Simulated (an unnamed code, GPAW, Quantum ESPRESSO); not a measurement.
# Simulated XPS, UPS and emission spectra of NaScSe2, part 8 of 9

Wanted: projected DOS of NaScSe2, weighted into photoemission and X-ray emission spectra, at several levels of theory.

unnamed code, Quantum ESPRESSO 7.5 and GPAW 26.7.0; DFT, PBE, plane-wave PAW, default files, scalar-relativistic (the session's first sound run).

So far. Step 6 (Quantum ESPRESSO: self-consistent run): At this level the gap is 1.26 eV on the k-mesh of the self-consistent run, which can miss the band edges. Step 9 (Quantum ESPRESSO: bands): On this path the gap is indirect, 1.26 eV, with the valence top at Γ and the conduction bottom at F. The least direct gap is 1.93 eV.

## 11. GPAW with atomic orbitals

This step: DFT, PBE, PAW datasets of GPAW, numerical atomic orbitals (LCAO), scalar-relativistic (GPAW 26.7.0).

An atomic-orbital basis pays off in large cells; this run shows what it costs in accuracy.

Input file run.py:

```python
import json
import numpy as np
from ase import Atoms
from ase.parallel import paropen
from gpaw import GPAW, PW, FermiDirac, Mixer, MixerDif, setup_paths

atoms = Atoms(['Se', 'Se', 'Sc', 'Na'],
              cell=[[1.95955, 1.131347, 6.90267], [-1.95955, 1.131347, 6.90267], [0.0, -2.262693, 6.90267]],
              scaled_positions=[[0.76042, 0.76042, 0.76042], [0.23958, 0.23958, 0.23958], [0.5, 0.5, 0.5], [0.0, 0.0, 0.0]],
              pbc=(True, True, True))
params = dict(mode='lcao',
              xc='PBE',
              kpts={'size': (8, 8, 8), 'gamma': True},
              occupations=FermiDirac(0.02),
              nbands=-12,
              maxiter=200,
              txt='gs.txt',
              basis='dzp',
              h=0.2)
atoms.calc = calc = GPAW(**params)
atoms.get_potential_energy()
ef = calc.get_fermi_level()
nk, ns = len(calc.get_ibz_k_points()), calc.get_number_of_spins()
out = dict(free=atoms.get_potential_energy(force_consistent=True), ef=ef, nel=calc.get_number_of_electrons(), cell=atoms.cell[:], frac=atoms.get_scaled_positions(wrap=False),
           eig=[[calc.get_eigenvalues(k, s) for k in range(nk)] for s in range(ns)], forces=atoms.get_forces(apply_constraint=False))
dense = calc.fixed_density(kpts={'size': (12, 12, 12), 'gamma': True}, txt='dos.txt')
out['eig_dense'] = [[dense.get_eigenvalues(k, s) for k in range(len(dense.get_ibz_k_points()))] for s in range(ns)]
dos = dense.dos(shift_fermi_level=False)
e = ef + np.arange(-28, 12, 0.05)
out['e'], out['dos'] = e - ef, dos.raw_dos(e, width=0.1)
kpts = [[0.0, 0.0, 0.0], [0.041667, 0.041667, 0.041667], [0.083333, 0.083333, 0.083333], [0.125, 0.125, 0.125], ..., [0.0, 0.0, 0.0]]  # list cut here
bands = calc.fixed_density(kpts=kpts, symmetry='off', txt='bands.txt')
out['band_e'] = [[bands.get_eigenvalues(k, s) for k in range(len(kpts))] for s in range(ns)]
with paropen('out.json', 'w') as f:
    json.dump(out, f, default=lambda a: a.tolist())
```

Launch:

```console
> OMP_NUM_THREADS=1 mpirun -n 2 gpaw python run.py > run.log
```

What it wrote:

```text
__  _  _
 | _ |_)|_||  |
 |__||  | ||/\| - 26.7.0

units:  Angstrom and eV
cores:  2
OpenMP: True

Versions:

Paths:

Git-hashes:

OMP_NUM_THREADS: 1

Environment variables:
  GPAW_CPUPY:          False
  GPAW_DEBUG:          False
  GPAW_MPI_BACKEND:    cgpaw
  GPAW_MPI_OPTIONS:    None
  GPAW_NO_C_EXTENSION: False
  GPAW_NO_GPU_MPI:     False
  GPAW_TRACE:          False
  GPAW_USE_GPUS:       False

Input parameters:
  mode=LCAO(),
  basis={'default': 'dzp'},
  h=0.2,
  kpts=MonkhorstPack(size=(8, 8, 8), gamma=True),
  maxiter=200,
  nbands=-12,
  occupations=Occupations(name='fermi-dirac', width=0.02, fixmagmom=False),
  xc=XC(name='PBE')

       Se

       Sc

       Se

       Na

Atoms  # Å, Bohr magnetons
|   | symbol |         x |        y |         z |    initial magnetic moments |
|---|--------|-----------|----------|-----------|-----------------------------|
| 0 |     Se | -0.000000 | 0.000001 | 15.746785 | ( 0.0000,  0.0000,  0.0000) |
| 1 |     Se | -0.000000 | 0.000000 |  4.961225 | ( 0.0000,  0.0000,  0.0000) |
| 2 |     Sc |  0.000000 | 0.000001 | 10.354005 | ( 0.0000,  0.0000,  0.0000) |
| 3 |     Na |  0.000000 | 0.000000 |  0.000000 | ( 0.0000,  0.0000,  0.0000) |

Unit cell  # Å
| periodic |         x |         y |        z |  lengths |    angles |
|----------|-----------|-----------|----------|----------|-----------|
|      yes |  1.959550 |  1.131347 | 6.902670 | 7.264065 | 31.299904 |
|      yes | -1.959550 |  1.131347 | 6.902670 | 7.264065 | 31.299904 |
|      yes |  0.000000 | -2.262693 | 6.902670 | 7.264064 | 31.299905 |

Number of symmetries: 4
Symmetry operations  # r_c * U_cc + t_c -> r_c
|   | kind |            matrix            |
|---|------|------------------------------|
| 0 |  E   |  1, 0, 0,  0, 1, 0,  0, 0, 1 |
| 1 |  σ   |  0, 1, 0,  1, 0, 0,  0, 0, 1 |
| 2 |  C2  |  0,-1, 0, -1, 0, 0,  0, 0,-1 |
| 3 |  i   | -1, 0, 0,  0,-1, 0,  0, 0,-1 |

BZ-sampling:
  Number of BZ points: 512
  Number of IBZ points: 150

  Monkhorst-Pack size: [8, 8, 8]
  Monkhorst-Pack shift: [0.0625, 0.0625, 0.0625]

K-points  # in reciprocal-cell coordinates
|     |                                coordinates |     weight |
|-----|--------------------------------------------|------------|
|   0 | (  0.00000000,   0.00000000,   0.00000000) | 0.00195312 |
|   1 | (  0.00000000,   0.00000000,   0.12500000) | 0.00390625 |
|   2 | (  0.00000000,   0.00000000,   0.25000000) | 0.00390625 |
|   3 | (  0.00000000,   0.00000000,   0.37500000) | 0.00390625 |
|   4 | (  0.00000000,   0.00000000,   0.50000000) | 0.00195312 |
|   5 | (  0.12500000,  -0.12500000,   0.00000000) | 0.00390625 |
|   6 | (  0.12500000,  -0.12500000,   0.12500000) | 0.00781250 |
|   7 | (  0.12500000,  -0.12500000,   0.25000000) | 0.00781250 |
|   8 | (  0.12500000,  -0.12500000,   0.37500000) | 0.00781250 |
|   9 | (  0.12500000,  -0.12500000,   0.50000000) | 0.00390625 |
| ... |                                            |            |
| 149 | (  0.50000000,   0.50000000,   0.50000000) | 0.00195312 |

basis functions: 72
Spin-components: 1 (collinear spins)
Bands:           27
Projectors:      21
Spin-degeneracy: 2
Datatype:        <class 'complex'>

  Storage: CPU
  Wave functions: 4_665_600 bytes (2_332_800 per core)

Parallelization:
  kpt:    2
  domain: 1
  band:   1

Density:
  Valence electrons: 30.0
  Components: 1
  Grid points: [16 16 16]
  Charge: 0.0  # |e|

Potential:
  Grid points: [16 16 16]

species:
  Se:
    name:    Selenium
    Z:       34.0
    valence: 6
    core:    28
    charge:  0.0  # [|e|]
    file:    Se.PBE.gz
    compensation charges:
      type: gauss
      rc: 0.27  # [Å]
      lmax: 2
    cutoffs:
      filter: 1.77  # [Å]
      core: 2.67  # [Å]
    projectors
    | kind |    occ | energy [eV] | rcut [Å] |
    |------|--------|-------------|----------|
    |   4s |  2.000 |     -17.277 |    0.847 |
    |   4p |  4.000 |      -6.512 |    1.005 |
    |    s |        |       9.935 |    0.847 |
    |    p |        |      20.699 |    1.005 |
    |    d |        |       0.000 |    0.847 |

    LCAO basis set for Se:
      Name: dzp
      File: Se.dzp.basis.gz
      Number of radial functions: 5
      Number of spherical harmonics: 13
        l=0, rc=5.7344 Bohr: 4s-sz confined orbital
        l=1, rc=7.2656 Bohr: 4p-sz confined orbital
        l=0, rc=3.1875 Bohr: 4s-dz split-valence wave
        l=1, rc=4.2188 Bohr: 4p-dz split-valence wave
        l=2, rc=7.2656 Bohr: d-type Gaussian polarization
      Number of RI-basis functions 0

  Sc:
    name:    Scandium
    Z:       21.0
    valence: 11
    core:    10
    charge:  0.0  # [|e|]
    file:    Sc.PBE.gz
    compensation charges:
      type: gauss
      rc: 0.39  # [Å]
      lmax: 2
    cutoffs:
      filter: 2.14  # [Å]
      core: 1.08  # [Å]
    projectors
    | kind |    occ | energy [eV] | rcut [Å] |
    |------|--------|-------------|----------|
    |   3s |  2.000 |     -55.031 |    1.228 |
    |   4s |  2.000 |      -4.183 |    1.228 |
    |   3p |  6.000 |     -33.625 |    1.281 |
    |   4p |  0.000 |      -1.467 |    1.281 |
    |   3d |  1.000 |      -3.233 |    1.196 |
    |    d |        |      23.979 |    1.196 |

    LCAO basis set for Sc:
      Name: dzp
      File: Sc.dzp.basis.gz
      Number of radial functions: 11
      Number of spherical harmonics: 29
        l=0, rc=3.6250 Bohr: 3s-sz confined orbital
        l=0, rc=10.2500 Bohr: 4s-sz confined orbital
        l=1, rc=4.1406 Bohr: 3p-sz confined orbital
        l=1, rc=13.3438 Bohr: 4p-sz confined orbital
        l=2, rc=7.4062 Bohr: 3d-sz confined orbital
        l=0, rc=2.1719 Bohr: 3s-dz split-valence wave
        l=0, rc=6.2812 Bohr: 4s-dz split-valence wave
        l=1, rc=2.5938 Bohr: 3p-dz split-valence wave
        l=1, rc=8.2500 Bohr: 4p-dz split-valence wave
        l=2, rc=4.3906 Bohr: 3d-dz split-valence wave
        l=1, rc=10.2500 Bohr: p-type Gaussian polarization
      Number of RI-basis functions 0

  Na:
    name:    Sodium
    Z:       11.0
    valence: 7
    core:    4
    charge:  0.0  # [|e|]
    file:    Na.PBE.gz
    compensation charges:
      type: gauss
      rc: 0.37  # [Å]
      lmax: 2
    cutoffs:
      filter: 2.17  # [Å]
      core: 2.59  # [Å]
    projectors
    | kind |    occ | energy [eV] | rcut [Å] |
    |------|--------|-------------|----------|
    |   3s |  1.000 |      -2.744 |    1.201 |
    |   2p |  6.000 |     -28.672 |    1.217 |
    |   3p |  0.000 |      -0.743 |    1.217 |
    |    s |        |      24.468 |    1.201 |
    |    d |        |       0.000 |    1.238 |

[...]
Spin-components: 1 (collinear spins)
Bands:           27
Projectors:      21
Spin-degeneracy: 2
Datatype:        <class 'complex'>

  Storage: CPU
  Wave functions: 4_665_600 bytes (2_332_800 per core)

Parallelization:
  kpt:    2
  domain: 1
  band:   1

Density:
  Valence electrons: 30.0
  Components: 1
  Grid points: [16 16 16]
  Charge: 0.0  # |e|

Potential:
  Grid points: [16 16 16]

species:
  Se:
    name:    Selenium
    Z:       34.0
    valence: 6
    core:    28
    charge:  0.0  # [|e|]
    file:    Se.PBE.gz
    compensation charges:
      type: gauss
      rc: 0.27  # [Å]
      lmax: 2
    cutoffs:
      filter: 1.77  # [Å]
      core: 2.67  # [Å]
    projectors
    | kind |    occ | energy [eV] | rcut [Å] |
    |------|--------|-------------|----------|
    |   4s |  2.000 |     -17.277 |    0.847 |
    |   4p |  4.000 |      -6.512 |    1.005 |
    |    s |        |       9.935 |    0.847 |
    |    p |        |      20.699 |    1.005 |
    |    d |        |       0.000 |    0.847 |

    LCAO basis set for Se:
      Name: dzp
      File: Se.dzp.basis.gz
      Number of radial functions: 5
      Number of spherical harmonics: 13
        l=0, rc=5.7344 Bohr: 4s-sz confined orbital
        l=1, rc=7.2656 Bohr: 4p-sz confined orbital
        l=0, rc=3.1875 Bohr: 4s-dz split-valence wave
        l=1, rc=4.2188 Bohr: 4p-dz split-valence wave
        l=2, rc=7.2656 Bohr: d-type Gaussian polarization
      Number of RI-basis functions 0

  Sc:
    name:    Scandium
    Z:       21.0
    valence: 11
    core:    10
    charge:  0.0  # [|e|]
    file:    Sc.PBE.gz
    compensation charges:
      type: gauss
      rc: 0.39  # [Å]
      lmax: 2
    cutoffs:
      filter: 2.14  # [Å]
      core: 1.08  # [Å]
    projectors
    | kind |    occ | energy [eV] | rcut [Å] |
    |------|--------|-------------|----------|
    |   3s |  2.000 |     -55.031 |    1.228 |
    |   4s |  2.000 |      -4.183 |    1.228 |
    |   3p |  6.000 |     -33.625 |    1.281 |
    |   4p |  0.000 |      -1.467 |    1.281 |
    |   3d |  1.000 |      -3.233 |    1.196 |
    |    d |        |      23.979 |    1.196 |

    LCAO basis set for Sc:
      Name: dzp
      File: Sc.dzp.basis.gz
      Number of radial functions: 11
      Number of spherical harmonics: 29
        l=0, rc=3.6250 Bohr: 3s-sz confined orbital
        l=0, rc=10.2500 Bohr: 4s-sz confined orbital
        l=1, rc=4.1406 Bohr: 3p-sz confined orbital
        l=1, rc=13.3438 Bohr: 4p-sz confined orbital
        l=2, rc=7.4062 Bohr: 3d-sz confined orbital
        l=0, rc=2.1719 Bohr: 3s-dz split-valence wave
        l=0, rc=6.2812 Bohr: 4s-dz split-valence wave
        l=1, rc=2.5938 Bohr: 3p-dz split-valence wave
        l=1, rc=8.2500 Bohr: 4p-dz split-valence wave
        l=2, rc=4.3906 Bohr: 3d-dz split-valence wave
        l=1, rc=10.2500 Bohr: p-type Gaussian polarization
      Number of RI-basis functions 0

  Na:
    name:    Sodium
    Z:       11.0
    valence: 7
    core:    4
    charge:  0.0  # [|e|]
    file:    Na.PBE.gz
    compensation charges:
      type: gauss
      rc: 0.37  # [Å]
      lmax: 2
    cutoffs:
      filter: 2.17  # [Å]
      core: 2.59  # [Å]
    projectors
    | kind |    occ | energy [eV] | rcut [Å] |
    |------|--------|-------------|----------|
    |   3s |  1.000 |      -2.744 |    1.201 |
    |   2p |  6.000 |     -28.672 |    1.217 |
    |   3p |  0.000 |      -0.743 |    1.217 |
    |    s |        |      24.468 |    1.201 |
    |    d |        |       0.000 |    1.238 |

    LCAO basis set for Na:
      Name: dzp
      File: Na.dzp.basis.gz
      Number of radial functions: 7
      Number of spherical harmonics: 17
        l=0, rc=11.4062 Bohr: 3s-sz confined orbital
        l=1, rc=3.6719 Bohr: 2p-sz confined orbital
        l=1, rc=15.9375 Bohr: 3p-sz confined orbital
        l=0, rc=6.9531 Bohr: 3s-dz split-valence wave
        l=1, rc=2.4219 Bohr: 2p-dz split-valence wave
        l=1, rc=10.0469 Bohr: 3p-dz split-valence wave
        l=1, rc=11.4062 Bohr: p-type Gaussian polarization
      Number of RI-basis functions 0

Reference energy: -157414.557879  # eV

eigensolver:
  <gpaw.new.lcao.eigensolver.LCAOEigensolver object at 0x5d542b739280>
density mixing:
  MSR1-Mixer
  Pratt-step length: 0.05
  Maximum mixing coefficient: 0.75
  Old densities: 10
  SVD Regularization: 0.005
  Good broyden scale: 1.0
  Trust region scale: 1.0
  Backstep threshold: 4.0
  History deletion threshold: 6.0
  Fourier metric: weight=20.0, sigma=0.015

occupation numbers:
  Fermi-Dirac:
    width: 0.0200  # eV

FastPoissonSolver using
    Stencil: 12*3+1=37 point O(h^6) finite-difference Laplacian
    FFT axes: [np.int64(0), np.int64(1), np.int64(2)]
    FST axes: []

xc functional:
  name: PBE with 2 nearest neighbor stencil
interpolation: tri-quintic # 5. degree polynomial

convergence criteria:
- Maximum [total energy] change in last 3 cyles: 0.0005 eV / valence electron
- Maximum integral of absolute [dens]ity change: 0.0001 electrons / valence electron
- Maximum integral of absolute [eigenst]ate change: 4e-08 eV^2 / valence electron
maximum number of iterations: 200

SCF iterations
|iter     |      energy | eigst |  dens |
|---------|-------------|-------|-------|
|iter:   1|  -15.243081 |      c|       |
|iter:   2|  -15.228623 |      c| -1.37 |
|iter:   3|  -15.198143 |      c| -1.40 |
|iter:   4|  -15.209743 |      c| -2.00 |
|iter:   5|  -15.196840c|      c| -2.10 |
|iter:   6|  -15.196921c|      c| -2.79 |
|iter:   7|  -15.196916c|      c| -3.62 |
|iter:   8|  -15.196916c|      c| -4.28c|

Converged in 8 steps
Energy contributions relative to reference atoms: (reference = -157414.557879)

Energy contributions:
  Kinetic:          36.125636
  Coulomb:         -34.551657
  Zero:              2.302761
  External:          0.000000
  Xc:              -19.073657
  Entropy:          -0.000000
  Spinorbit:         0.000000
  ----------------------------
  Free energy:     -15.196916
  Extrapolated:    -15.196916

dipole moment: (0.000000, -0.000001, -19.316231)  # |e|*Ang

Fermi level: 4.852
Eigenvalues  # (at kpt = [0.000, 0.000, 0.000])
| band index |      eig [eV] | occ [0-2] |
|------------|---------------|-----------|
|          0 |       -45.365 |     2.000 |
|        ... |               |           |
|          7 |        -8.286 |     2.000 |
|          8 |        -7.399 |     2.000 |
|          9 |         0.137 |     2.000 |
|         10 |         2.568 |     2.000 |
|         11 |         2.568 |     2.000 |
|         12 |         3.676 |     2.000 |
|         13 |         4.351 |     2.000 |
|         14 |         4.351 |     2.000 |
|         15 |         6.208 |     0.000 |
|         16 |         6.208 |     0.000 |
|         17 |         6.460 |     0.000 |
|         18 |         7.815 |     0.000 |
|         19 |         8.292 |     0.000 |
|         20 |         8.292 |     0.000 |
|         21 |         9.162 |     0.000 |
|         22 |        12.502 |     0.000 |
|        ... |               |           |
|         26 |        16.700 |     0.000 |

Gap: 1.259 eV
Transition (v -> c):
  (s=0, k=0, n=14, [0.00, 0.00, 0.00]) -> (s=0, k=120, n=15, [0.50, 0.00, 0.50])
Direct/indirect transitions are different
Direct gap: 1.857 eV
Transition at: (s=0, k=0, n=14, [0.00, 0.00, 0.00])

Forces  # eV/Ang
|       x |        y |        z |
|---------|----------|----------|
| 0.00000 |  0.00002 | -0.15831 |  # Se   0
| 0.00000 | -0.00002 |  0.15831 |  # Se   1
| 0.00000 |  0.00000 |  0.00000 |  # Sc   2
| 0.00000 |  0.00000 |  0.00000 |  # Na   3

  Init:     4.107  # ╸

Max RSS: 526.812  # MiB
```

This step gave:

- free energy: -15.20 eV
- Fermi energy: 4.852 eV
- gap on the path: 1.252 eV
- least direct gap on the path: 1.857 eV
- gap from the DOS mesh: 1.259 eV

Electronic bands along the path, in eV, zero at the valence-band maximum; v1 is the highest filled band, c1 the lowest empty one:

| point | v4 | v3 | v2 | v1 | c1 | c2 | c3 | c4 |
| --- | --- | --- | --- | --- | --- | --- | --- | --- |
| Γ | -1.78 | -0.68 | 0.00 | 0.00 | 1.86 | 1.86 | 2.11 | 3.46 |
| halfway | -1.77 | -1.39 | -0.04 | -0.04 | 1.85 | 1.85 | 2.20 | 3.98 |
| T | -1.75 | -1.75 | -0.09 | -0.09 | 1.85 | 1.85 | 2.21 | 4.01 |
| halfway | -2.07 | -1.79 | -1.36 | -0.98 | 1.98 | 2.06 | 2.86 | 3.25 |
| H2 | -2.94 | -2.27 | -1.89 | -1.72 | 2.21 | 2.53 | 2.68 | 3.53 |
| jump to H0 | -2.94 | -2.27 | -1.89 | -1.72 | 2.21 | 2.53 | 2.68 | 3.53 |
| halfway | -2.56 | -2.06 | -1.92 | -1.85 | 2.01 | 2.70 | 2.71 | 3.33 |
| L | -2.40 | -1.98 | -1.77 | -1.19 | 1.45 | 2.69 | 2.85 | 3.90 |
| halfway | -2.30 | -1.74 | -0.87 | -0.79 | 1.68 | 2.51 | 2.59 | 3.26 |
| Γ | -1.78 | -0.68 | 0.00 | 0.00 | 1.86 | 1.86 | 2.11 | 3.46 |
| halfway | -2.63 | -1.88 | -1.26 | -1.01 | 2.03 | 2.36 | 2.75 | 3.10 |
| S0 | -3.13 | -2.25 | -1.91 | -1.75 | 2.23 | 2.59 | 2.64 | 3.49 |
| jump to S2 | -3.13 | -2.25 | -1.91 | -1.75 | 2.23 | 2.59 | 2.64 | 3.49 |
| halfway | -2.15 | -2.03 | -1.76 | -1.58 | 1.68 | 2.64 | 2.75 | 3.65 |
| F | -1.86 | -1.70 | -1.65 | -1.29 | 1.26 | 2.69 | 2.86 | 4.10 |
| halfway | -2.23 | -1.73 | -0.89 | -0.79 | 1.68 | 2.49 | 2.49 | 3.57 |
| Γ | -1.78 | -0.68 | 0.00 | 0.00 | 1.86 | 1.86 | 2.11 | 3.46 |

The DOS has structure finer than the step of the table below, so its rows give means over 1 eV, whole bins alone (the curve runs from -24 to 7.4 eV). Peaks (eV: height): -23.3: 31.7, -11.7: 11.7, -3.3: 6.04, -1.8: 9.13, 2.7: 7.92, 3.8: 5.42.

The DOS by E, zero at the valence-band maximum; means over each step:

| E (eV) | DOS (states/eV/cell) |
| --- | --- |
| -23 | 5.99 |
| -22 | 0 |
| -21 | 0 |
| -20 | 0 |
| -19 | 0 |
| -18 | 0 |
| -17 | 0 |
| -16 | 0 |
| -15 | 0 |
| -14 | 0 |
| -13 | 0.101 |
| -12 | 3.84 |
| -11 | 0.0638 |
| -10 | 0 |
| -9 | 0 |
| -8 | 0 |
| -7 | 0 |
| -6 | 0 |
| -5 | 0 |
| -4 | 1.31 |
| -3 | 3.12 |
| -2 | 4.79 |
| -1 | 2.51 |
| 0 | 0.262 |
| 1 | 0.288 |
| 2 | 2.97 |
| 3 | 4.03 |
| 4 | 2.80 |
| 5 | 1.04 |
| 6 | 2.35 |

(Continued in part 9 of 9.)

[Logs are printed without paths, hosts, clocks, repeated set-up lines and the standing remarks that a program may print on its own settings, such as how far it seeks lower states.]

[Hosts, paths, dates, database ids (printed as entryN), source tags and the programs' standing remarks are cut or masked in the printed files.]

[Maps of the electrostatic potential energy from the unnamed code leave out the sawtooth potential of an applied field or a dipole correction, so their vacuum need not be flat; work functions include it.]

[Peak lists hold at most the 14 tallest peaks of each spectrum; further lines can be left out.]
